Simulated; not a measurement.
# Na_i (void) (0) in a 72-atom cell of MgF2 (P4_2/mnm), part 2 of 2

Aim: the structure, spin and electronic states of Na_i (void) in MgF2 (P4_2/mnm) with charge 0. The model is a cell of 72 host atoms with 1 Na put in.

Plane-wave PAW DFT, PBEsol; relaxation and single points of a defect supercell.

So far: Starting point; Geometry, PBEsol.

### Step 3. Single point

Level of this step: plane-wave PAW DFT, PBEsol; single point of a neutral defect supercell on the structure relaxed with PBEsol; PAW set soft_1.

Defect states can disperse in a cell of this size, so the energy is taken again at a 2×2×2 shifted mesh, on the relaxed structure. This run also reports how far each state near the gap is spread, and the spin density at the nuclei.

The sampling is now a 2×2×2 shifted mesh.

q0_M1.point/input.yaml

```yaml
crystal:
  checkpoint: "../q0_M1.relax.run"
  host: checkpoint
basis:
  ecutwfc: 420
  xc_grid: 2
hamiltonian:
  xc: pbesol
  pseudopotentials: { kind: paw, paw: { folder: soft_1 }, xc_functional: pbe }
kpoints:
  mp_grid: { grid: [2, 2, 2], shift: [0.5, 0.5, 0.5] }
magnetization:
  spin_polarized: true
  initial_magnetization: 1
  spin_locking: { lock_magnetization: hard }
scf:
  occupations: { method: fermi_dirac, width: 0.01 }
  max_iter: 80
output:
  forces: true
  eigenvalues: true
  charged_corrections:
    epsilon: [2.03, 2.03, 2.06]
    static_epsilon: [5.73, 5.73, 4.84]
    defect_position: [0.0, 0.25, 0.25]
  eigenstates: { localisation: true }
  populations: true
  efg: {}
  band_densities: [{ bands: [v1, v1] }, { bands: [c1, c1] }]
  write_density: true
  write_potential: true
  volumetric_format: npy
  elf: true
checkpoint:
  read: "../q0_M1.relax.run"
  write: "../q0_M1.point.run"
  compress: false
  write_wavefunctions: false
  write_every: 100000
```

On the command line:

```
dft run input.yaml --threads 4 --pin off --max-ram 7536MiB --backend cpu --events-out ev --progress --plain --runs-dir out
```

Numbers of over 12 decimals in the logs are rounded to 6 here.

What it wrote:

```text
[...]
crystal.checkpoint: the structure is that of <dir>, a `relax` run, at its step 8: its result, under pbesol at a charge of 0 e; 73 atoms read, 0 with a starting moment; crystal.structure_sha256 for this input is
[...]
Crystal: 73 atoms, lattice volume = 791.292 Å³
Basis set: ecut = 420 eV, 15483 PW (Γ), exchange–correlation on 128×128×128 points (8 copies of the dense FFT grid, shifted against one another)
Bands: 366, of which v1, the nominal top of the filled ones, is band 293 counted from 1 (292 counted from 0)
Symmetry: 1 space group operations
[...]
k-points: 4 of 8 (time reversal used)
[...]
Stability of the state it starts from, as read at its close in the collinear treatment: not read negative (Ritz values of 1 − χ₀K, real part plus size of imaginary part, from 1.0 to 1.2, by its mixing steps under no symmetry); [...]
Starting moments: Σ|m| = 1 μB on 73 of 73 sites; this step starts from the density that it was given
[...]
iter 1 solved again at ethr=6.99e-8 eV; its pass at ethr=3.10e-3 eV (dr2=4.09e-4 eV) is discarded
[...]
SCF iter   5: F=-85903.220511 eV  HF=-85903.220511 eV  |F-HF|=8.82e-9  |Δ(HF+E_count)|=   9.95e-8  Δρ=8.38e-7 (↑8.38e-7 ↓8.22e-7)  dr2=2.23e-8  dr2_m=2.67e-10  M=1.000 μB ∫|m|=1.014 μB  ethr=1.71e-11  ⟨swp⟩=11.2  Hψ=18937  notcnv=0
SCF 1 converged in 5 iterations: F = -85903.220511 eV  dr2 = 2.23e-8
[...]
SCF converged after 5 iterations
Magnetization: 1.0000 μB (293.0000 up, 292.0000 down)
Absolute magnetization: 1.0154 μB (∫|ρ↑−ρ↓|, with the PAW one-centre terms)
[...]
Per-site moments (μB) at R_I (Å): [(0.0054848, 0.792954), (0.00475132, 0.803874), (0.00279649, 0.798003), [... 70 left out ...]
Free energy (F): -85903.220511 eV
[...]
Internal energy: -85903.220511 eV  (E = F + TS)
E sigma→0 (E₀):  -85903.220511 eV
Fermi energy:    9.742765 (↑ 10.304753, ↓ 6.038870) eV
[...]
--- Forces (eV/Å), atoms counted from 1 ---
  atom   1  Mg    -0.00231199     0.00082954    -0.00198639
  atom   2  Mg     0.00036491    -0.00160002     0.00159067
  [... 2 atoms left out ...]
  atom   5  F     -0.00180648     0.00250594     0.00008959
  atom   6  F     -0.00113568     0.00006574     0.00080594
  [... 1 atom left out ...]
  atom   8  Mg     0.00045397     0.00342126    -0.00106680
  [... 2 atoms left out ...]
  atom  11  F     -0.00033439    -0.00296575     0.00167508
  [... 14 atoms left out ...]
  atom  26  Mg    -0.00048353    -0.00246748    -0.00014902
  [... 10 atoms left out ...]
  atom  37  Mg     0.00300531    -0.00082649     0.00339481
  [... 2 atoms left out ...]
  atom  40  F      0.00095301    -0.00097679     0.00151618
  [... 4 atoms left out ...]
  atom  45  F     -0.00006649     0.00098972     0.00084073
  [... 27 atoms left out ...]
  atom  73  Na    -0.00081058    -0.00036776    -0.00205834
  max |Σ_I F_I| component: 1.20e-5 eV/Å
--- PAW observables at the nuclei: V_zz in 10²¹ V/m², potentials from the cell's mean, atoms counted from 1 ---
  atom   1  Mg V_zz =    +1.199036   η = 0.6685   by run symmetry: allowed
            electrostatic potential = -1099.932753 V   contact ρ = 7791.259609 e/Å³   contact ρ_s (e/Å³): all electrons +0.654212, valence +0.653987
  [... 6 lines on atoms farther from the defect left out ...]
  atom   5  F  V_zz =    -4.869163   η = 0.5125   by run symmetry: allowed
[...]
atom   6  F  V_zz =    -4.483231   η = 0.5578   by run symmetry: allowed
[...]
atom   8  Mg V_zz =    +0.778647   η = 0.9773   by run symmetry: allowed
[...]
atom  11  F  V_zz =    -4.867307   η = 0.5126   by run symmetry: allowed
[...]
atom  26  Mg V_zz =    +0.779515   η = 0.9731   by run symmetry: allowed
[...]
atom  37  Mg V_zz =    +1.198760   η = 0.6691   by run symmetry: allowed
[...]
atom  40  F  V_zz =    -4.484036   η = 0.5580   by run symmetry: allowed
[...]
atom  45  F  V_zz =    -4.867179   η = 0.5132   by run symmetry: allowed
[...]
atom  73  Na V_zz =    -1.664001   η = 0.1961   by run symmetry: allowed
[...]
--- Band table (eV; the first three rows and the last of 8) ---
[...]
[... further k-points left out ...]
--- Löwdin populations: 73 sites ---
  site symbol       q [e]    m [muB]
     0     Mg      8.3821     0.0397
     1     Mg      8.3759     0.0343
  [... 2 atoms left out ...]
     4      F      7.7660     0.0066
     5      F      7.7635     0.0070
  [... 1 atom left out ...]
     7     Mg      8.3760     0.0344
  [... 2 atoms left out ...]
    10      F      7.7660     0.0066
  [... 14 atoms left out ...]
    25     Mg      8.3759     0.0344
  [... 10 atoms left out ...]
    36     Mg      8.3821     0.0397
  [... 2 atoms left out ...]
    39      F      7.7635     0.0070
  [... 4 atoms left out ...]
    44      F      7.7660     0.0066
  [... 27 atoms left out ...]
    72     Na      8.3243     0.0742
  spilling = 0.004302 (of n_electrons = 585.000000)
--- Band densities, each state counted as filled ---
  window                                       electrons  max residual (eV)  cut levels
  bands: [v1, v1]                    1.000000 + 1.000000             1.3e-4           0
  bands: [c1, c1]                    1.000000 + 1.000000             2.1e-4           0
```

Elapsed: 3.3 min, on 4 threads of Arm Neoverse V1, shared host; peak memory 5.3 GiB; 13 min of CPU time.

The column dr2 measures how far the density is from self-consistency, as an energy; F and HF (Harris–Foulkes) agree once it is small.

Under PBEsol at a 2×2×2 shifted mesh the largest force component on this structure is 0.00 eV/Å.

From eigenstates.tsv, first k-point; energies on the run's zero. The participation number counts the atoms that a state is spread over, of 73; bands count from 0.

| spin | band | energy (eV) | occupation | participation | largest share on | share |
| --- | --- | --- | --- | --- | --- | --- |
| down | 286 | 2.004 | 1.00 | 25.1 | F54 | 0.09 |
| down | 287 | 2.026 | 1.00 | 27.3 | F69 | 0.06 |
| down | 288 | 2.076 | 1.00 | 25.7 | F60 | 0.08 |
| down | 289 | 2.085 | 1.00 | 25.2 | F69 | 0.07 |
| down | 290 | 2.122 | 1.00 | 25.0 | F71 | 0.07 |
| down | 291 | 2.299 | 1.00 | 33.9 | F71 | 0.05 |
| down | 292 | 9.779 | 0.00 | 68.7 | F11 | 0.02 |
| down | 293 | 10.994 | 0.00 | 59.3 | F6 | 0.03 |
| down | 294 | 11.039 | 0.00 | 58.1 | F4 | 0.03 |
| down | 295 | 11.119 | 0.00 | 62.3 | F18 | 0.03 |
| down | 296 | 12.032 | 0.00 | 60.0 | F28 | 0.03 |
| up | 287 | 2.019 | 1.00 | 27.3 | F69 | 0.06 |
| up | 288 | 2.068 | 1.00 | 25.5 | F60 | 0.08 |
| up | 289 | 2.078 | 1.00 | 24.8 | F69 | 0.07 |
| up | 290 | 2.115 | 1.00 | 24.9 | F71 | 0.07 |
| up | 291 | 2.292 | 1.00 | 33.8 | F71 | 0.05 |
| up | 292 | 9.706 | 1.00 | 68.1 | F11 | 0.02 |
| up | 293 | 10.923 | 0.00 | 59.1 | F6 | 0.03 |
| up | 294 | 10.971 | 0.00 | 57.6 | F4 | 0.04 |
| up | 295 | 11.052 | 0.00 | 61.5 | F18 | 0.03 |
| up | 296 | 11.966 | 0.00 | 59.5 | F28 | 0.03 |
| up | 297 | 12.045 | 0.00 | 56.1 | F18 | 0.04 |

Under PBEsol at the first k-point of a 2×2×2 shifted mesh, the highest filled state is spin up, spread over 68 of 73 atoms, and the lowest empty one, 0.07 eV above it, is spin down, spread over 69 of 73 atoms.

Valence electrons by atom (Löwdin), nearest atoms first, with the excess over far atoms of the same element, which can also hold differences between inequivalent host sites (the log counts sites from 0):

| atom | distance from the centre (Å) | electrons | excess |
| --- | --- | --- | --- |
| Na73 | 0.76 | 8.324 | - |
| F11 | 1.76 | 7.766 | -0.012 |
| F45 | 1.78 | 7.766 | -0.012 |
| F6 | 2.15 | 7.763 | -0.015 |
| F40 | 2.16 | 7.763 | -0.015 |
| Mg8 | 2.57 | 8.376 | 0.010 |
| Mg26 | 2.58 | 8.376 | 0.010 |
| Mg1 | 2.71 | 8.382 | 0.016 |

The atoms' spheres hold 0.21 of the 1 μB, none over 0.01 μB.

Isotropic hyperfine couplings from the contact spin densities (Fermi contact term with core polarisation, no dipolar part), the largest:

| atom | isotope | distance from the centre (Å) | contact spin density (e/Å³) | A (MHz) |
| --- | --- | --- | --- | --- |
| F11 | 19F | 1.76 | 0.768 | 479.1 |
| F39 | 19F | 2.74 | 0.768 | 479.0 |
| F45 | 19F | 1.78 | 0.768 | 478.8 |
| F5 | 19F | 2.74 | 0.768 | 478.8 |
| F6 | 19F | 2.15 | 0.722 | 450.2 |
| F40 | 19F | 2.16 | 0.722 | 450.0 |
| F18 | 19F | 4.14 | 0.555 | 345.9 |
| F46 | 19F | 2.82 | 0.555 | 345.8 |
| F12 | 19F | 2.82 | 0.555 | 345.7 |
| F52 | 19F | 4.15 | 0.554 | 345.4 |

Spin density in the ac plane at fractional y = 0.250, through the centre, with atoms of Mg and Na within 0.45 Å of it.

Ten even steps from '_' (0.29 × 1e-3 e/Å³) to '@' (6.74 × 1e-3 e/Å³), each cell a mean:
```
==--....__..::::______........______..::::..__..::--
----::::::::::::......................::::::::::::--
----------................................::--------
::::----::........::............::..........----::::
::::::::::..........................__......::::::::
::::..................................__........::::
......____......______........________....______....
....________..__________......________..________....
....________..________........________....______....
::................__............__................::
::::::::::..____....................______..::::::::
::::::--::..::....::............::....::....----::::
::::------........::............::........::------::
----::::--::............................::::--::----
----::....::::::..____........______..::::......::--
==--..____..::..______........______..::::______::--
==--..____..::::..__....::::....____..::::..__..::--
::::::::::----::::::::::::::::::::::::------::::::::
::__::==++++::....::--------------::..::--++++--....
@@..::++##++::--::::--------------..--::--****--__++
++..::++**++::::..::--------------..::::--****--..--
....::--====--::..::::::----::::::::..::====--::::..
----::....::--::......::::::::......::----......::--
==--..____..::::______....::..______..::::______::--
```
Columns run along a (9.3 Å), rows up along c (9.2 Å). Atoms in or near the plane, at fractional coordinates: Mg at (0.28, 0.17), Mg at (0.25, 0.50), Mg at (0.25, 0.83), Mg at (0.72, 0.17), Mg at (0.75, 0.50), Mg at (0.75, 0.83), Na at (0.00, 0.17).

ELF of down spins in the ac plane at fractional y = 0.250, through the centre, with atoms of Mg and Na within 0.45 Å of it. It is the smooth field of the valence electrons, not physical close to the nuclei.

Ten even steps from '_' (0.01) to '@' (0.63), each cell a mean:
```
__..==####==..::**%%##--____..++%%%%==..::**%%**::__
____..::::______::==--..______::----..____..::..____
__________--====..__________________::====..________
________..==::----________________..==::----________
__________==--==::__________________======::________
______......::::......__________......::::......____
__..--****::__..==**==..______--****--__..==**++::__
__::**@@@@++..--##@@##--____..++%%@@++..::##@@%%==__
__..++%%%%==..::**%%**::____..==##%%==....**%%##--__
____::----..____::--::________..----..____::==--..__
__________--====..__________________::====..________
________..==::----________________..==::----________
__________======::__________________======::________
______..__..::....::..________..::....::::__..______
____::++++::__..==##++::____..==****--__..==++==..__
__..**@@@@++..::**@@%%==____..**@@%%==..::%%@@%%==__
__..++@@@@++....++##**::____..==##**--__--%%@@##--__
--....++**::__....::::________..::....__..==**--__::
%%**..__..__--==--..______________::====::__..__--%%
++%%--____::==::==::______________==----==____..####
##%%::____..==--==..______________--====--______++%%
##--__::--....::..________________..::::__::--....++
____--##%%==..__::++==..______--++==..__::##%%**..__
__::**@@@@**..::**@@##==____..**%%%%==..--%%@@%%==__
```
Columns run along a (9.3 Å), rows up along c (9.2 Å). Atoms in or near the plane, at fractional coordinates: Mg at (0.28, 0.17), Mg at (0.25, 0.50), Mg at (0.25, 0.83), Mg at (0.72, 0.17), Mg at (0.75, 0.50), Mg at (0.75, 0.83), Na at (0.00, 0.17).

Valence density in the ac plane at fractional y = 0.250, through the centre, with atoms of Mg and Na within 0.45 Å of it. It is the smooth field of the valence electrons, not physical close to the nuclei.

Values in e/Å³, 13 rows by 16 columns, each cell a mean:
```
 0  0  0  0  0  0  0  0  0  0  0  0  0  0  0  0
 0  0  0  5  8  0  0  0  0  0  0  5  9  0  0  0
 0  0  0  6  9  0  0  0  0  0  0  5 10  1  0  0
 0  0  0  0  0  0  0  0  0  0  0  0  0  0  0  0
 0  0  0  0  0  0  0  0  0  0  0  0  0  0  0  0
 0  0  0  2  3  0  0  0  0  0  0  2  3  0  0  0
 0  0  0  9 14  1  0  0  0  0  0  8 15  1  0  0
 0  0  0  1  1  0  0  0  0  0  0  0  1  0  0  0
 0  0  0  0  0  0  0  0  0  0  0  0  0  0  0  0
 1  0  0  0  1  0  0  0  0  0  0  1  0  0  0  0
12  1  0  2 16  5  0  0  0  0  2 15  5  0  0  7
 3  0  0  0  4  1  0  0  0  0  0  4  1  0  0  2
 0  0  0  0  0  0  0  0  0  0  0  0  0  0  0  0
```
Columns run along a (9.3 Å), rows up along c (9.2 Å). Atoms in or near the plane, at fractional coordinates: Mg at (0.28, 0.17), Mg at (0.25, 0.50), Mg at (0.25, 0.83), Mg at (0.72, 0.17), Mg at (0.75, 0.50), Mg at (0.75, 0.83), Na at (0.00, 0.17).

From the caveats of place-levels on the PBEsol run of this state at a 2×2×2 shifted mesh, each cut to its opening words:

- charge 0 (1 μB): a band-filling correction moves a carrier to the host's band edge, which changes its energy by -0.045 eV
- charge 0 (1 μB): its displacements don't fall off away from the defect: farther atoms stand 0.038 Å off the host's places
- charge 0 (1 μB): flagged: stability check not made

### Step 4. What came out

| Item | Value |
| --- | --- |
| charge | 0 |
| total moment | 1.00 μB, locked in the input |
| energy gained in the first finished relaxation of this state as set up | 2.93 eV, from the start as set up |
| largest displacement from the places given at the start | 0.75 Å |
| neighbours of Na73 | F 2.02, F 2.02, F 2.18, F 2.18, F 2.18, F 2.18 Å |
| highest filled state at the first k-point | spin up, spread over 68 of 73 atoms |
| lowest empty state at the first k-point | 0.07 eV above it, spin down, spread over 69 of 73 atoms |

**Reading.** At charge 0 the cell relaxes by 2.93 eV from its start (a figure that depends in part on that start) in its first finished relaxation; after the last one (PBEsol) atoms stand up to 0.75 Å from the places given at the start; at the first k-point the highest filled state is spread over 68 of 73 atoms and the lowest empty one lies 0.07 eV above it. place-levels (PBEsol) holds charge 0 at 1 μB, and puts (+1/0) at 6.94 eV (with band filling) above the valence top, with a gap of 6.89 eV. The energy fell by 2.933 eV from the randomly displaced start; against the sites as typed, Na73 ends farthest off, by 0.75 Å, once the mean shift is taken out. Na73 ends 0.76 Å from where it was put, so the defect's name tells the start alone. Under PBEsol at a 2×2×2 shifted mesh, the place-levels run that reads this state adds a band-filling term of -0.04 eV, which it does where it finds carriers beyond a band edge of the host. Under PBEsol the spin or a carrier reads as spread out; as far as it is, those hyperfine couplings shrink as the cell grows and aren't those of a centre alone. What this leaves open: PBEsol makes the gap too small and tends to spread out bound carriers.

[Logs are printed without paths, hosts, clocks, repeated set-up lines and the standing remarks that a program may print on its own settings, such as how far it seeks lower states.]

[Hosts, paths, dates, database ids (printed as entryN), source tags and the programs' standing remarks are cut or masked in the printed files.]

[A defect's name tells the site on which it was built; relaxed atoms can leave that site.]

[For some hosts the program warned that the k-mesh of the response run may be too coarse for force constants and the static dielectric constant; such warnings are not shown here.]
